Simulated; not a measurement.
# The (111) face of rock-salt CoO (slab Co5O6): surface electronic structure

Wanted: the bands by layer, the work function or ionisation potential, and valence spectra of the (111) face of rock-salt CoO (slab Co5O6).

Program: an electronic-structure code. Level of theory: DFT, PBE+U, plane-wave PAW, default files, scalar-relativistic. Results are calculated unless marked as measured.

In doubt: warnings of the run leave room for a lower electronic state, so energies may not be the lowest and differences between runs may mislead.

## (1) The starting structure

The cell holds 11 atoms: 6 O and 5 Co. Its edges and angles: a = 3.014 Å, b = 3.014 Å, c = 25.306 Å, α = 90.0°, β = 90.0°, γ = 60.0°. It derives from CoO. How the cell was made: not stoichiometric; both faces alike. Regions: L1, 1 atom (1 O); L2, 1 atom (1 Co); L3, 1 atom (1 O); mid, 3 atoms (2 O and 1 Co); rest, 5 atoms (3 Co and 2 O). Vacuum lies along c.

## (2) Layer-resolved bands, DOS and potential

This is the main run. States are solved along the surface zone's path and weighed by where they lie along the normal, since photoemission sees the top layers.

Contents of input.yaml:

```yaml
crystal:
  lattice:
    - [3.0143962082, 0.0, 0.0]
    - [1.5071981041, 2.6105436934, 0.0]
    - [0.0, 0.0, 25.3062209878]
  atoms:
    - { symbol: O, position: [0.6666666667, 0.6666666667, 0.731616506] }
    - { symbol: Co, position: [0.3333333333, 0.3333333333, 0.7015175271], spin: 2.0 }
    - { symbol: O, position: [0.0, 0.0, 0.6452839902] }
    - { symbol: Co, position: [0.6666666667, 0.6666666667, 0.5995731805], spin: 2.0 }
    - { symbol: O, position: [0.3333333333, 0.3333333333, 0.548629232] }
    - { symbol: Co, position: [0.0, 1.0, 0.5], spin: 2.0 }
    - { symbol: O, position: [0.6666666667, 0.6666666667, 0.451370768] }
    - { symbol: Co, position: [0.3333333333, 0.3333333333, 0.4004268195], spin: 2.0 }
    - { symbol: O, position: [0.0, 0.0, 0.3547160098] }
    - { symbol: Co, position: [0.6666666667, 0.6666666667, 0.2984824729], spin: 2.0 }
    - { symbol: O, position: [0.3333333333, 0.3333333333, 0.268383494] }
magnetization:
  spin_polarized: true
kpoints:
  mp_grid: { grid: [18, 18, 1] }
scf:
  occupations: { method: fermi_dirac, width: 0.05 }
  n_extra_bands: 10
hamiltonian:
  xc: pbe
  pseudopotentials: { kind: paw }
  hubbard:
    projectors: ortho-atomic
    sites: [{ species: Co, l: d, u_eff: 3.3 }]
output:
  forces: true
  write_potential: true
  volumetric_format: []
  dos:
    projected: true
    de: 0.05
    e_range: [-30, 12]
    method: { smearing: { sigma: 0.15, scheme: gaussian } }
  eigenstates:
    kpoints:
      - [-0.33333333, 0.33333333, 0.0]
      - [-0.375, 0.3125, 0.0]
      - [-0.41666667, 0.29166667, 0.0]
      - [-0.45833333, 0.27083333, 0.0]
      - [0.5, 0.25, 0.0]
      - [0.45833333, 0.22916667, 0.0]
      # [... 30 more points ...]
      - [-0.375, 0.25, 0.0]
      - [-0.35416667, 0.29166667, 0.0]
    e_range: [-8.0, 4.0]
    unfold:
      supercell_matrix: [[1, 0, 0], [0, 1, 0], [0, 0, 1]]
      layers:
        axis: 3
        edges: [0.11032, 0.377571, 0.390811, 0.609189, 0.622428, 0.88968]
```

On the command line:

```sh
$ dft run input.yaml --threads 8 --pin off --max-ram 20480MiB --backend cpu --events-out ev --progress --plain --runs-dir out
```

Numbers of over 12 decimals in the logs are rounded to 6 here.

Log:

```text
Warning: the band count 71 (scf.n_extra_bands) hosts the net moment |M| = 10.0000 μB (N_el = 121) but caps the reachable moment at 2·n_bands − N_el = 21.0000 μB, below the 79 bands that the automatic rule leaves for it — a moment growing past the seed, or the majority channel's smearing tail, pins there with fewer empty majority states than that count leaves; raise or omit scf.n_extra_bands unless the cap is intended
scf.n_extra_bands = 10 over 61 filled bands (N_el = 121.0): the run solves 71 bands
Engine: dft, aarch64-unknown-linux-gnu
Pseudopotentials: kind: paw
Pseudopotential: O, paw, valence charge 6, recommended cutoff 420 eV (normal), O.paw
Pseudopotential: Co, paw, valence charge 17, recommended cutoff 420 eV (normal), Co.paw
Functional definition: PBE
  parameter kappa = 0.804
  parameter beta = 0.066725
  exchange = pbe_x(kappa = kappa, mu = beta*pi^2/3)
  correlation = pbe_c(beta = beta)
Crystal: 11 atoms, lattice volume = 199.140 Å³
Basis set: ecut = 420 eV, 3769 PW (Γ), exchange–correlation on 48×48×360 points (8 copies of the dense FFT grid, shifted against one another)
Bands: 71, of which v1, the nominal top of the filled ones, is band 61 counted from 1 (60 counted from 0)
Symmetry: 12 space group operations
Space group: P-3m1 (ITA 164), of the structure as read, at distance tolerance 5.8e-5 Å
Magnetic group: BNS 164.85 (UNI 1315), of the structure as read, at distance tolerance 5.8e-5 Å
k-points: 37 of 324
Non-local potential: O, projectors of the file, l = 0: 2, l = 1: 2, l = 2: 1
Non-local potential: Co, projectors of the file, l = 0: 3, l = 1: 2, l = 2: 3, l = 3: 1
PAW form: soft (Blöchl's): semilocal exchange-correlation on the pseudo side does not see the compensation charge
PAW one-centre angular grid: O, 110 points (default); XC on 64 Gauss nodes
PAW one-centre angular grid: Co, 590 points (default); XC on 64 Gauss nodes
Initial density: superposition of atomic densities (neutral atoms: chi_scale 0, normalization atom)
Starting moments: Σ|m| = 10 μB on 5 of 11 sites
Initial wavefunctions: pseudopotential atomic-orbital guess
Functional: x = pbe(κ = 0.804, μ = 0.219515), c = pbe(β = 0.066725)
SCF iter   1: F=—  HF=-29018.349385 eV  |F-HF|=—  |Δ(HF+E_count)|=         —  Δρ=1.33e-1 (↑1.08e-1 ↓1.33e-1)  dr2=3.42e1  dr2_m=2.08e1  M=16.992 μB ∫|m|=16.997 μB  β_m=1.00  ethr=3.10e-3  ⟨swp⟩=6.5  Hψ=21138  notcnv=0
preconditioner: auto → none  [metal: Δε(μ)=0.001 eV  Ē_g=8.020 eV  σ=0.050 eV  W_gap=0.01  n_scr=50 (ndim 8)  ℏωp=23.7 eV  f_vac=0.447  D(μ)=19.10/eV (n_scr^D=194)  sad-step TF]
SCF iter   2: F=—  HF=-29012.835202 eV  |F-HF|=—  |Δ(HF+E_count)|=    5.51e0  Δρ=5.21e-2 (↑2.93e-2 ↓5.21e-2)  dr2=1.00e1  dr2_m=1.23e0  M=16.262 μB ∫|m|=16.275 μB  β_m=0.30  ethr=3.10e-3  ⟨swp⟩=3.0  Hψ=12141  notcnv=0  defer=27
SCF iter   3: F=—  HF=-29038.260148 eV  |F-HF|=—  |Δ(HF+E_count)|=    2.54e1  Δρ=3.57e-1 (↑1.23e-1 ↓3.57e-1)  dr2=1.25e3  dr2_m=4.60e1  M=11.503 μB ∫|m|=11.987 μB  β_m=0.30  ethr=3.10e-3  ⟨swp⟩=3.1  Hψ=11706  notcnv=0  defer=108
SCF iter   4: F=—  HF=-29015.835755 eV  |F-HF|=—  |Δ(HF+E_count)|=    2.24e1  Δρ=7.26e-2 (↑3.55e-2 ↓7.26e-2)  dr2=1.71e1  dr2_m=1.61e0  M=13.779 μB ∫|m|=13.813 μB  β_m=0.30  ethr=3.10e-3  ⟨swp⟩=3.0  Hψ=10553  notcnv=0  defer=66
SCF iter   5: F=—  HF=-29018.980754 eV  |F-HF|=—  |Δ(HF+E_count)|=    3.14e0  Δρ=1.82e-1 (↑2.47e-2 ↓1.82e-1)  dr2=9.18e1  dr2_m=1.47e1  M=13.507 μB ∫|m|=13.567 μB  β_m=0.30  ethr=3.10e-3  ⟨swp⟩=2.5  Hψ=9404  notcnv=0  defer=69
SCF iter   6: F=—  HF=-29018.423837 eV  |F-HF|=—  |Δ(HF+E_count)|=   5.57e-1  Δρ=1.22e-1 (↑3.19e-2 ↓1.22e-1)  dr2=4.64e1  dr2_m=7.19e0  M=15.287 μB ∫|m|=15.313 μB  β_m=0.30  ethr=3.10e-3  ⟨swp⟩=2.8  Hψ=9913  notcnv=0  defer=68
SCF iter   7: F=—  HF=-29018.945873 eV  |F-HF|=—  |Δ(HF+E_count)|=   5.22e-1  Δρ=1.34e-1 (↑3.99e-2 ↓1.34e-1)  dr2=1.22e2  dr2_m=6.75e0  M=12.055 μB ∫|m|=12.474 μB  β_m=0.30  ethr=3.10e-3  ⟨swp⟩=2.6  Hψ=7994  notcnv=0  defer=73
SCF iter   8: F=—  HF=-29018.962951 eV  |F-HF|=—  |Δ(HF+E_count)|=   1.71e-2  Δρ=8.77e-2 (↑2.89e-2 ↓8.77e-2)  dr2=5.88e1  dr2_m=2.26e0  M=12.320 μB ∫|m|=12.620 μB  β_m=0.30  ethr=3.10e-3  ⟨swp⟩=2.0  Hψ=6982  notcnv=0  defer=70
SCF iter   9: F=—  HF=-29019.460648 eV  |F-HF|=—  |Δ(HF+E_count)|=   4.98e-1  Δρ=1.07e-1 (↑2.80e-2 ↓1.07e-1)  dr2=7.64e1  dr2_m=4.78e0  M=14.878 μB ∫|m|=14.910 μB  β_m=0.30  ethr=3.10e-3  ⟨swp⟩=2.6  Hψ=7983  notcnv=0  defer=68
SCF iter  10: F=—  HF=-29019.590031 eV  |F-HF|=—  |Δ(HF+E_count)|=   1.29e-1  Δρ=9.21e-2 (↑2.07e-2 ↓9.21e-2)  dr2=5.05e1  dr2_m=3.32e0  M=14.953 μB ∫|m|=14.986 μB  β_m=0.30  ethr=3.10e-3  ⟨swp⟩=2.0  Hψ=6890  notcnv=0  defer=68
[...]
spin-set hold released at iteration 16 (site moments' squared step at or under half its running peak, from the soft ceiling on): the magnetisation degrees of freedom join the quasi-Newton model from the next iteration; the mixer history was flushed
[...]
SCF 1 converged in 50 iterations: F = -29020.839726 eV  dr2 = 6.98e-10
  greatest PAW one-centre occupation: 1.004 electrons in one spin orbital (limit 2), on the Co atom at site 5 (counted from 0), in its partial waves of l = 1
Symmetry: 4 space group operations
k-points: 91 of 324
Initial density: read from a saved state, or passed on in memory by an earlier SCF of this step, an earlier step, the calling program or the single point that the run made first
Starting moments: Σ|m| = 10 μB on 5 of 11 sites; this step starts from the density that it was given
[...]
preconditioner: auto → none  [metal: Δε(μ)=0.020 eV  Ē_g=8.831 eV  σ=0.050 eV  W_gap=0.10  n_scr=50 (ndim 8)  ℏωp=23.7 eV  f_vac=0.457  D(μ)=3.69/eV (n_scr^D=14)]
[...]
SCF 2 converged in 8 iterations: F = -29021.586806 eV  dr2 = 2.99e-8
[...]
eigensolver tolerance schedule: the retry pair's looser diagonalisation over-reported the residual by 11367.74 of it (diagonalisation noise at an unbounded share of the residual, at the tolerance the schedule requests for it); recorded, not acted on — ethr = c·dr2/N_el stays at c = 1.0e-1
preconditioner: auto → none  [metal: Δε(μ)=0.023 eV  Ē_g=8.858 eV  σ=0.050 eV  W_gap=0.11  n_scr=50 (ndim 8)  ℏωp=23.7 eV  f_vac=0.457  D(μ)=3.70/eV (n_scr^D=14)]
[...]
SCF iter   4: F=-29021.586806 eV  HF=-29021.586806 eV  |F-HF|=8.16e-9  |Δ(HF+E_count)|=   1.10e-8  Δρ=1.42e-6 (↑1.23e-6 ↓1.42e-6)  dr2=9.86e-9  dr2_m=5.37e-10  M=13.000 μB ∫|m|=13.595 μB  ethr=8.26e-11  ⟨swp⟩=10.7  Hψ=93498  notcnv=0
SCF 3 converged in 4 iterations: F = -29021.586806 eV  dr2 = 9.86e-9
Symmetry: 2 space group operations
k-points: 164 of 324
Initial wavefunctions: those read from a saved state, or passed on in memory by an earlier step or the calling program
iter 1 solved again at ethr=8.15e-12 eV; its pass at ethr=8.26e-7 eV (dr2=9.86e-9 eV) is discarded
SCF iter   1: F=—  HF=-29021.586806 eV  |F-HF|=—  |Δ(HF+E_count)|=         —  Δρ=1.42e-6 (↑1.23e-6 ↓1.42e-6)  dr2=9.86e-9  dr2_m=5.37e-10  M=13.000 μB ∫|m|=13.595 μB  ethr=8.15e-12  ⟨swp⟩=1.0  Hψ=113984  notcnv=0
SCF iter   2: F=—  HF=-29021.586805 eV  |F-HF|=—  |Δ(HF+E_count)|=   1.06e-7  Δρ=6.18e-6 (↑4.58e-6 ↓6.18e-6)  dr2=1.83e-7  dr2_m=5.01e-9  M=13.000 μB ∫|m|=13.595 μB  ethr=8.26e-7  ⟨swp⟩=1.0  Hψ=75838  notcnv=0
SCF iter   3: F=-29021.586806 eV  HF=-29021.586806 eV  |F-HF|=2.87e-8  |Δ(HF+E_count)|=   1.10e-7  Δρ=1.67e-6 (↑1.67e-6 ↓1.03e-6)  dr2=2.95e-8  dr2_m=5.57e-10  M=13.000 μB ∫|m|=13.594 μB  ethr=8.26e-11  ⟨swp⟩=1.0  Hψ=47888  notcnv=0
an SCF along what the orbitals of the run's state read of its open shells (or to have them read: on a GPU, or by another smearing), with 10 of the crystal's symmetry operations given up (164 k-points in place of 37), reached no lower state that the run goes on to. This is no proof of a minimum
iter 1 solved again at ethr=8.15e-12 eV; its pass at ethr=8.26e-7 eV (dr2=9.86e-9 eV) is discarded
SCF iter   1: F=—  HF=-29021.586806 eV  |F-HF|=—  |Δ(HF+E_count)|=         —  Δρ=1.42e-6 (↑1.23e-6 ↓1.42e-6)  dr2=9.86e-9  dr2_m=5.37e-10  M=13.000 μB ∫|m|=13.595 μB  ethr=8.15e-12  ⟨swp⟩=1.0  Hψ=63222  notcnv=0
SCF iter   2: F=—  HF=-29021.601476 eV  |F-HF|=—  |Δ(HF+E_count)|=   1.47e-2  Δρ=4.11e-3 (↑4.11e-3 ↓2.92e-3)  dr2=2.64e-1  dr2_m=8.46e-3  M=13.000 μB ∫|m|=13.514 μB  ethr=8.26e-7  ⟨swp⟩=1.0  Hψ=76239  notcnv=0
SCF iter   3: F=—  HF=-29021.589500 eV  |F-HF|=—  |Δ(HF+E_count)|=   1.20e-2  Δρ=2.75e-3 (↑2.75e-3 ↓8.58e-4)  dr2=7.76e-2  dr2_m=2.41e-3  M=13.000 μB ∫|m|=13.545 μB  ethr=8.26e-7  ⟨swp⟩=1.2  Hψ=48150  notcnv=0
SCF iter   4: F=—  HF=-29021.585711 eV  |F-HF|=—  |Δ(HF+E_count)|=   3.79e-3  Δρ=3.61e-4 (↑3.61e-4 ↓1.66e-4)  dr2=1.84e-3  dr2_m=4.62e-5  M=13.000 μB ∫|m|=13.599 μB  ethr=8.26e-7  ⟨swp⟩=1.0  Hψ=38961  notcnv=0
an SCF along what the orbitals of the run's state read of its open shells (or to have them read: on a GPU, or by another smearing), with 8 of the crystal's symmetry operations given up (91 k-points in place of 37), reached no lower state that the run goes on to. This is no proof of a minimum
WARN: The output density's exchange-correlation potential varies sharply where the density is thin. Do not read a vacuum level from v_tot or v_xc, or from such a field of the output density. On a cell that repeats whose density bears no net charge and no dipole along the vacuum's axis use v_es (v_loc + v_h of the components); under efield.dipole_correction with no amplitude use v_es + v_field, which holds any externa [...]
WARN: an SCF from ferrimagnetic starting moments (0.00, 2.17, 0.00, 2.64, 0.00, -2.66, 0.00, 2.64, 0.00, 2.17, 0.00 Bohr magnetons, atom by atom) was not made, by what the run has read of turns of its moments that order reads lower: the deck asks for what bars it, or types moments that do (magnetization.spin_polarized, in the input reference, names some of the keys), or the run goes by scf.lower_state_search: light, the default, which as a rule tries one only behind a close that has lost an order of both signs, or on which an open d or half-filled 4f shell of a PAW file has lost a moment that was set nearer to Hund's than to what is left; [rest of the remark cut]
WARN: an SCF from ferrimagnetic starting moments (0.00, 2.17, 0.00, 2.64, 0.00, -2.68, 0.00, 2.64, 0.00, 2.17, 0.00 Bohr magnetons, atom by atom) was not made, by what the run has read of turns of its moments that order reads lower: the deck asks for what bars it, or types moments that do (magnetization.spin_polarized, in the input reference, names some of the keys), or the run goes by scf.lower_state_search: light, the default, which as a rule tries one only behind a close that has lost an order of both signs, or on which an open d or half-filled 4f shell of a PAW file has lost a moment that was set nearer to Hund's than to what is left; [rest of the remark cut]
NSCF: frozen V_eff on 38 k-points
SCF converged after 4 iterations
Stability not told: the lowest value that the SCF's own minimisation read on its close, 5.7e-2 (residual 3.6e-3), is positive but too near zero to vouch for directions that it does not look along: no lower mode is shown, and none is ruled out
Magnetization: 13.0000 μB (67.0000 up, 54.0000 down)
Absolute magnetization: 13.5987 μB (∫|ρ↑−ρ↓|, with the PAW one-centre terms)
Spin contamination: 0.4358 ħ² per cell (⟨S²⟩ above its minimum at these occupations)
Per-site moments (μB) at R_I (Å): [(-0.088222, 0.783645), (2.021610, 0.783645), (0.086967, 0.862014), (2.515432, 0.862014), (0.178926, 0.879244), (2.569463, 0.879244), (0.178926, 0.879244), (2.515432, 0.862014), (0.086967, 0.862014), (2.021610, 0.783645), (-0.088222, 0.783645)]
Free energy (F): -29021.586806 eV
Harris-Foulkes:  -29021.586806 eV  (|F-HF|=8.16e-9)
Internal energy: -29021.557003 eV  (E = F + TS)
E sigma→0 (E₀):  -29021.571904 eV
Entropy (-TS):   -0.029802 eV (-2.709 meV/atom)
Fermi energy:    3.107297 eV
--- Per-component energies (eV) ---
  E_band       = -2796.111110
  E_kinetic    = 3257.517459
  E_local      = -185487.014950  (includes V_loc(G=0)·N_el)
  E_nonlocal   = 2603.500413
  E_hartree    = 90551.802254
  E_xc         = -1217.506498
  E_vxc        = -1563.635783  (∫ρ·V_xc dr)
  E_hubbard    = 4.201054  (on-site DFT+U / exact-exchange correction)
  E_vhub       = -51.690512  (the Hubbard potential's part of the band-sum identity)
  E_paw        = -8530.945537  (= ΣΔE_a)
  E_vpaw       = -2658.421986  (= ΣTr[D̂ρ^β])
  E_aug_tail   = 0.014425  (compensation charges beyond the density's cutoff)
  E_ewald      = 69796.874377
  E_smearing   = -0.029802  (= −TS)
  E_closure    = 0.000000  (closes the sum)
  Σ components = -29021.586806   (vs F -29021.586806, Δ=0.00e0)
--- Forces (eV/Å), atoms counted from 1 ---
  atom   1  O      0.00000000     0.00092505    -0.00442330
  atom   2  Co     0.00000000    -0.00094167    -0.00349477
  atom   3  O      0.00000000    -0.00132241     0.03535722
  atom   4  Co     0.00000000     0.00288329     0.04554520
  atom   5  O      0.00000000    -0.06149054     0.14635393
  atom   6  Co     0.00000000     0.00000000     0.00000000
  atom   7  O      0.00000000     0.06149054    -0.14635393
  atom   8  Co     0.00000000    -0.00288329    -0.04554520
  atom   9  O      0.00000000     0.00132241    -0.03535722
  atom  10  Co     0.00000000     0.00094167     0.00349477
  atom  11  O      0.00000000    -0.00092505     0.00442330
  max |Σ_I F_I| component: 3.36e-18 eV/Å
--- Band table (eV; the first three rows and the last of 182) ---
  k-point 0 ↑: bands = [... 57 lower, 1.6329, 1.6614, 1.7794, 1.9009, 2.3428, 2.3569, 2.8539, 2.9004, ... 6 higher]
  k-point 1 ↑: bands = [... 57 lower, 1.4018, 1.6661, 1.7973, 2.0192, 2.3012, 2.3453, 2.7425, 2.8813, ... 6 higher]
  k-point 2 ↑: bands = [... 57 lower, 1.0695, 1.6157, 1.6702, 2.0653, 2.3094, 2.3128, 2.4941, 2.8310, ... 6 higher]
  k-point 90 ↓: bands = [... 57 lower, 5.1261, 5.1808, 5.3056, 5.3347, 5.5914, 5.6917, 5.8199, 5.8478, ... 6 higher]
Occupation matrices written to <dir>
```

Run time: 9.5 min. Hardware: 8 threads of Arm Neoverse V2, shared host; peak memory 12 GiB.

This step gave:

| Property | Result |
| --- | --- |
| free energy | -29021.5868 eV |
| energy at zero smearing | -29021.5719 eV |
| smearing term TS | 0.02980 eV |
| Fermi energy | 3.107 eV |
| magnetization | 13.00 μB |
| absolute magnetization | 13.60 μB |
| symmetry operations | 4 |
| zero of energy | Fermi level |
| share of occupied states in no projected shell | 0.0072 of the occupied states in the window |
| DOS at the Fermi level | 3.540 states/eV/cell |
| work function, upper face | 7.385 eV |
| work function, lower face | 7.385 eV |

A(k,E), total, spin up over k along the path and E. Zero: Fermi level.

Ten even steps from '_' (0.0 eV⁻¹) to '@' (11.3 eV⁻¹), each cell a mean:
```
__________________..________________________________________
____________________..______..______________________________
______________________......________________________________
____________________________________________________________
________________________....________________________________
________________..--==++++++++--::::....____________________
::::::::::::--::----..______..::::....::::--------::::::::::
..::::--------==--::::------::::--======----::::------::....
++==--::::------======------==++====--::::::::--------====++
__..::--------==------==++==------::--------------::::--::__
++++++==--====--------::..::::--==++==----::::::::::::..--++
****++==++****++====--::::::--------==++========----++####**
====++##**++======----------------====++********##%%##======
--++******++++++**##%%@@@@@@@@%%**++++++**%%@@@@%%**++++++--
@@##++----====++++********************++++====++++++**##%%@@
******++======----::::........::--------==++++++****####****
..::--==++++++====--------------====++++**++++==--::........
--====++++**************************++++++========++======--
@@%%%%%%%%%%%%%%%%%%##########%%%%%%##****++******##%%@@@@@@
********++++========++++++++++========++++**********++++****
--::::----------::..............::::------::::::::::::::----
________________..................______..............______
```
Columns: k along the path (Å⁻¹) from 0 to 3.29; rows upwards: E (eV) from -7.7 to 3.49.

A(k,E), total, spin dn over k along the path and E. Zero: Fermi level.

Ten even steps from '0' (0.1 eV⁻¹) to '9' (14.0 eV⁻¹), each cell a mean:
```
443223443343334433333222222344
344555555433333345654333334443
666666555554445555566777776666
444333333333443333333334444444
000000000000000000000000000000
000000000000000000000000000000
000000000000000000000000000000
000000000000000000000000000000
433322210000000001123444433333
778877655432223456655555567777
111123456789999765443322222111
222222222335664333221110112222
000000012354444432112222210000
112233344443334444444444432211
554344555545555454566555555555
011333234322112333111123343100
344322332110000112221110113443
543233211111111111232222222345
333332211000000001222222222233
000000000111001100001111111100
000000000000000000000111110000
000000000000000000000000000000
```
Columns: k along the path (Å⁻¹) from 0 to 3.29; rows upwards: E (eV) from -7.7 to 3.49.

[end of part 1 of 3]

[Logs are printed without paths, hosts, clocks, repeated set-up lines and the standing remarks that a program may print on its own settings, such as how far it seeks lower states.]

[Hosts, paths, dates, database ids (printed as entryN), source tags and the programs' standing remarks are cut or masked in the printed files.]

[Maps of the electrostatic potential energy from the program leave out the sawtooth potential of an applied field or a dipole correction, so their vacuum need not be flat; work functions include it.]
